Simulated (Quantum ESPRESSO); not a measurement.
## BaMn2P2: which magnetic order is lowest

Does BaMn2P2 prefer parallel or opposed moments, or none?

Calculated with Quantum ESPRESSO 7.5; LDA; plane waves with GBRV 1.5 LDA potentials, no spin-orbit coupling.

The experiments to compare with:

“Short- and long-range magnetic order in LaMnAsO” (2015, arxiv:1512.07085) quotes from earlier work for BaMn2P2 (literature sample): moment (ordered moment per Mn at low temperature) 4.2 ± 0.1 μB [literature value in a comparison table; exact low temperature not stated].

**1. The starting structure**

It takes space group I4/mmm (No. 139, tetragonal). Conventional cell: a = 4.037 Å, b = 4.037 Å, c = 13.061 Å, α = 90.00°, β = 90.00°, γ = 90.00°. Nearest to Ba lie 8 P at 3.41 Å. Mn has 4 P at 2.46 Å nearest. P has 4 Mn at 2.46 Å and 4 Ba at 3.41 Å nearest. Farther neighbours are not listed.

The cell comes from the Crystallography Open Database.

**2. Start 1: ferro ++**

The signs are those of the starting moments on the seeded atoms, the atoms that are given a moment.

File pw.in:

```
&CONTROL
  calculation = 'scf'
  prefix = 'pwscf'
  outdir = './tmp'
  pseudo_dir = './pseudo'
  disk_io = 'nowf'
/
&SYSTEM
  ibrav = 0
  nat = 5
  ntyp = 3
  ecutwfc = 40
  ecutrho = 280
  nbnd = 38
  occupations = 'smearing'
  smearing = 'fd'
  degauss = 0.00734986
  nspin = 2
  starting_magnetization(1) = 0
  starting_magnetization(2) = 0.2333
  starting_magnetization(3) = 0
/
&ELECTRONS
  conv_thr = 1d-08
  electron_maxstep = 150
  mixing_beta = 0.3
/
ATOMIC_SPECIES
Ba    137.3270 ba_lda_v1.uspp.F.UPF
Mn     54.9380 mn_lda_v1.5.uspp.F.UPF
P      30.9738 p_lda_v1.5.uspp.F.UPF
CELL_PARAMETERS angstrom
  -2.0185000000    2.0185000000    6.5305000000
   2.0185000000   -2.0185000000    6.5305000000
   2.0185000000    2.0185000000   -6.5305000000
ATOMIC_POSITIONS crystal
Ba      0.0000000000    0.0000000000    0.0000000000
Mn      0.7500000000    0.2500000000    0.5000000000
Mn      0.2500000000    0.7500000000    0.5000000000
P       0.3570000000    0.3570000000    0.0000000000
P       0.6430000000    0.6430000000    0.0000000000
K_POINTS automatic
10 10 10 0 0 0
```

On the command line:

```console
$ OMP_NUM_THREADS=1 mpirun -n 4 pw.x -nk 4 -in pw.in > pw.out
```

Output:

```text
Program PWSCF v.7.5 starts

     Message from routine setup:
     using ibrav=0 with symmetry is DISCOURAGED, use correct ibrav instead

     K-points division:     npool     =       4
     Subspace diagonalization in iterative solution of the eigenvalue problem:

     G-vector sticks info
     --------------------
     sticks:   dense  smooth     PW     G-vecs:    dense   smooth      PW
     Sum        2957    1685    601                56809    24581    5149

     Using Slab Decomposition

     bravais-lattice index     =            0
     lattice parameter (alat)  =      13.4683  a.u.
     unit-cell volume          =     718.2250 (a.u.)^3
     number of atoms/cell      =            5
     number of atomic types    =            3
     number of electrons       =        50.00
     number of Kohn-Sham states=           38
     kinetic-energy cutoff     =      40.0000  Ry
     charge density cutoff     =     280.0000  Ry
     scf convergence threshold =      1.0E-08
     mixing beta               =       0.3000
     number of iterations used =            8  plain     mixing
     Exchange-correlation=  SLA  PZ   NOGX NOGC
                           (   1   1   0   0   0   0   0)

     celldm(1)=  13.468341  celldm(2)=   0.000000  celldm(3)=   0.000000
     celldm(4)=   0.000000  celldm(5)=   0.000000  celldm(6)=   0.000000

     crystal axes: (cart. coord. in units of alat)
               a(1) = (  -0.283213   0.283213   0.916286 )
               a(2) = (   0.283213  -0.283213   0.916286 )
               a(3) = (   0.283213   0.283213  -0.916286 )

     reciprocal axes: (cart. coord. in units 2 pi/alat)
               b(1) = ( -0.000000  1.765454  0.545681 )
               b(2) = (  1.765454 -0.000000  0.545681 )
               b(3) = (  1.765454  1.765454  0.000000 )

     PseudoPot. # 1 for Ba read from file:
     ba_lda_v1.uspp.F.UPF
     Pseudo is Ultrasoft + core correction, Zval = 10.0
     Generated by new atomic code, or converted to UPF format
     Using radial grid of  907 points,  7 beta functions with:
                l(1) =   0
                l(2) =   0
                l(3) =   1
                l(4) =   1
                l(5) =   2
                l(6) =   2
                l(7) =   3
     Q(r) pseudized with  6 coefficients,  rinner =    1.700   1.700   1.700
                                                       1.700   1.700   1.700
                                                       1.700

     PseudoPot. # 2 for Mn read from file:
     mn_lda_v1.5.uspp.F.UPF
     Pseudo is Ultrasoft + core correction, Zval = 15.0
     Generated by new atomic code, or converted to UPF format
     Using radial grid of  859 points,  6 beta functions with:
                l(1) =   0
                l(2) =   0
                l(3) =   1
                l(4) =   1
                l(5) =   2
                l(6) =   2
     Q(r) pseudized with  8 coefficients,  rinner =    0.950   0.950   0.950
                                                       0.950   0.950

     PseudoPot. # 3 for P  read from file:
     p_lda_v1.5.uspp.F.UPF
     Pseudo is Ultrasoft + core correction, Zval =  5.0
     Generated by new atomic code, or converted to UPF format
     Using radial grid of  903 points,  6 beta functions with:
                l(1) =   0
                l(2) =   0
                l(3) =   1
                l(4) =   1
                l(5) =   2
                l(6) =   2
     Q(r) pseudized with  8 coefficients,  rinner =    1.300   1.300   1.300
                                                       1.300   1.300

     atomic species   valence    mass     pseudopotential
     Ba               10.00   137.32700     Ba( 1.00)
     Mn               15.00    54.93800     Mn( 1.00)
     P                 5.00    30.97380     P ( 1.00)

     Starting magnetic structure
     atomic species   magnetization
     Ba              0.000
     Mn              0.233
     P               0.000

     16 Sym. Ops., with inversion, found

   Cartesian axes

     site n.     atom                  positions (alat units)
         1        Ba     tau(   1) = (   0.0000000   0.0000000   0.0000000  )
         2        Mn     tau(   2) = (   0.0000000   0.2832132   0.4581431  )
         3        Mn     tau(   3) = (   0.2832132   0.0000000   0.4581431  )
         4        P      tau(   4) = (  -0.0000000  -0.0000000   0.6542284  )
         5        P      tau(   5) = (   0.0000000   0.0000000   1.1783442  )

     number of k points=   102  Fermi-Dirac smearing, width (Ry)=  0.0073

     Number of k-points >= 100: set verbosity='high' to print them.

     Dense  grid:    56809 G-vectors     FFT dimensions: (  72,  72,  72)

     Smooth grid:    24581 G-vectors     FFT dimensions: (  60,  60,  60)

     Check: negative core charge=   -0.000025
     Generating pointlists ...
     new r_m :   0.1974 (alat units)  2.6592 (a.u.) for type    1
     new r_m :   0.1421 (alat units)  1.9138 (a.u.) for type    2
     new r_m :   0.1421 (alat units)  1.9138 (a.u.) for type    3

     Initial potential from superposition of free atoms

     starting charge      48.9869, renormalised to      50.0000

     negative rho (up, down):  5.009E-02 5.011E-02
     Starting wfcs are   47 randomized atomic wfcs

     Self-consistent Calculation

     iteration #  1     ecut=    40.00 Ry     beta= 0.30
     Davidson diagonalization with overlap
     ethr =  1.00E-02,  avg # of iterations =  3.9

     negative rho (up, down):  4.811E-02 4.814E-02

     total energy              =    -523.54673200 Ry
     estimated scf accuracy    <       1.81857549 Ry

     total magnetization       =     5.02 Bohr mag/cell
     absolute magnetization    =     5.36 Bohr mag/cell

     iteration #  2     ecut=    40.00 Ry     beta= 0.30
     Davidson diagonalization with overlap
     ethr =  3.64E-03,  avg # of iterations =  2.4

     negative rho (up, down):  4.774E-02 4.779E-02

     total energy              =    -523.56998609 Ry
     estimated scf accuracy    <       4.21835900 Ry

     total magnetization       =     3.90 Bohr mag/cell
     absolute magnetization    =     4.69 Bohr mag/cell

     iteration #  3     ecut=    40.00 Ry     beta= 0.30
     Davidson diagonalization with overlap
     ethr =  3.64E-03,  avg # of iterations =  1.4

     negative rho (up, down):  4.627E-02 4.639E-02

     total energy              =    -524.02385450 Ry
     estimated scf accuracy    <       0.14618410 Ry

     total magnetization       =     5.32 Bohr mag/cell
     absolute magnetization    =     5.74 Bohr mag/cell

     [... further iterations left out ...]

     iteration # 13     ecut=    40.00 Ry     beta= 0.30
     Davidson diagonalization with overlap
     ethr =  5.38E-09,  avg # of iterations =  3.8

     negative rho (up, down):  4.480E-02 4.478E-02

     total energy              =    -524.04713163 Ry
     estimated scf accuracy    <       0.00000206 Ry

     total magnetization       =     4.12 Bohr mag/cell
     absolute magnetization    =     4.69 Bohr mag/cell

     iteration # 14     ecut=    40.00 Ry     beta= 0.30
     Davidson diagonalization with overlap
     ethr =  4.11E-09,  avg # of iterations =  3.0

     negative rho (up, down):  4.480E-02 4.478E-02

     total energy              =    -524.04713732 Ry
     estimated scf accuracy    <       0.00000132 Ry

     total magnetization       =     4.09 Bohr mag/cell
     absolute magnetization    =     4.66 Bohr mag/cell

     iteration # 15     ecut=    40.00 Ry     beta= 0.30
     Davidson diagonalization with overlap
     ethr =  2.64E-09,  avg # of iterations =  2.3

     negative rho (up, down):  4.480E-02 4.478E-02

     total energy              =    -524.04713838 Ry
     estimated scf accuracy    <       0.00000001 Ry

     total magnetization       =     4.10 Bohr mag/cell
     absolute magnetization    =     4.67 Bohr mag/cell

     iteration # 16     ecut=    40.00 Ry     beta= 0.30
     Davidson diagonalization with overlap
     ethr =  2.80E-11,  avg # of iterations =  5.1

     negative rho (up, down):  4.480E-02 4.478E-02

     Magnetic moment per site  (integrated on atomic sphere of radius R)
     atom   1 (R=0.197)  charge=  7.8966  magn= -0.0129
     atom   2 (R=0.142)  charge= 13.1379  magn=  2.0459
     atom   3 (R=0.142)  charge= 13.1379  magn=  2.0459
     atom   4 (R=0.142)  charge=  3.0316  magn= -0.0871
     atom   5 (R=0.142)  charge=  3.0316  magn= -0.0871

     End of self-consistent calculation

     Number of k-points >= 100: set verbosity='high' to print the bands.

     the Fermi energy is     9.9303 ev

!    total energy              =    -524.04713839 Ry
     estimated scf accuracy    <          9.1E-09 Ry
     smearing contrib. (-TS)   =      -0.01198479 Ry
     internal energy E=F+TS    =    -524.03515360 Ry

     The total energy is F=E-TS. E is the sum of the following terms:
     one-electron contribution =    -370.26258954 Ry
     hartree contribution      =     203.14917086 Ry
     xc contribution           =     -91.82688063 Ry
     ewald contribution        =    -265.09485429 Ry

     total magnetization       =     4.10 Bohr mag/cell
     absolute magnetization    =     4.67 Bohr mag/cell

     convergence has been achieved in  16 iterations

=------------------------------------------------------------------------------=
   JOB DONE.
=------------------------------------------------------------------------------=
```

Run time: 3.6 min. Hardware: 4 MPI ranks of AMD EPYC 9R14 (Zen 4), shared host; peak memory 1.1 GiB; 14 min of CPU time.

Spin moment in the atom's sphere by atom:

```
atom  spin moment in the atom's sphere (μB)
 Ba1                                  -0.01
 Mn2                                   2.05
 Mn3                                   2.05
  P4                                  -0.09
  P5                                  -0.09
```

Numbers from this step:

```yaml
smearing_term_ts: 0.1631 eV
magnetization: 4.103 μB
absolute_magnetization: 4.673 μB
final_state: ferromagnetic
```

Spin density in the ac plane of the conventional cell at fractional y = 0.000, with atoms of Ba and Mn and P within 0.2 Å of it.

Ten even steps from '0' (0.0 e/Å³) to '9' (2.8 e/Å³), each cell a mean:
```
00000000000000
00000000000000
00000000000000
00000000000000
00000011100000
00001389620000
00000267410000
00000000000000
00000000000000
00000000000000
00000000000000
00000000000000
00000000000000
00000000000000
00000000000000
00000000000000
00000011100000
00001389620000
00000267410000
00000000000000
00000000000000
00000000000000
00000000000000
00000000000000
```
Columns run along a (4.0 Å), rows up along c (13.1 Å), edges of the conventional cell, whose origin can differ from the input's. Atoms in or near the plane, at fractional coordinates: Ba at (0.00, 0.00), Mn at (0.50, 0.75), Mn at (0.50, 0.25), P at (0.00, 0.36), P at (0.00, 0.64).

Valence density in the ac plane of the conventional cell at fractional y = 0.000, with atoms of Ba and Mn and P within 0.2 Å of it. It is the smooth field of the valence electrons, not physical close to the nuclei.

Ten steps, logarithmic in the rise over the least value, from '0' (-1 e/Å³) to '9' (15 e/Å³), each cell a mean:
```
45554333334554
55443333333445
33333333333333
33333333333333
33334566543333
33345899964333
44445799864444
44444445444444
54444333344444
44443333334444
44433333333344
33333333333333
33333333333333
44433333333444
44444333334444
54444433344444
44444566544444
44445899964444
33344799864333
33333445443333
33333333333333
44333333333344
55543333334455
04554333334553
```
Columns run along a (4.0 Å), rows up along c (13.1 Å), edges of the conventional cell, whose origin can differ from the input's. Atoms in or near the plane, at fractional coordinates: Ba at (0.00, 0.00), Mn at (0.50, 0.75), Mn at (0.50, 0.25), P at (0.00, 0.36), P at (0.00, 0.64).

(Continued in part 2 of 2.)

[Logs and program files are shortened in this print: banners, set-up blocks, solver, clock and traceback lines can be left out without a mark of their own.]

[Logs are printed without paths, hosts, clocks, repeated set-up lines and the standing remarks that a program may print on its own settings, such as how far it seeks lower states.]

[Hosts, paths, dates, database ids (printed as entryN), source tags and the programs' standing remarks are cut or masked in the printed files.]

[Where a cell is said to come from a database of computed structures, the database is the Materials Project.]
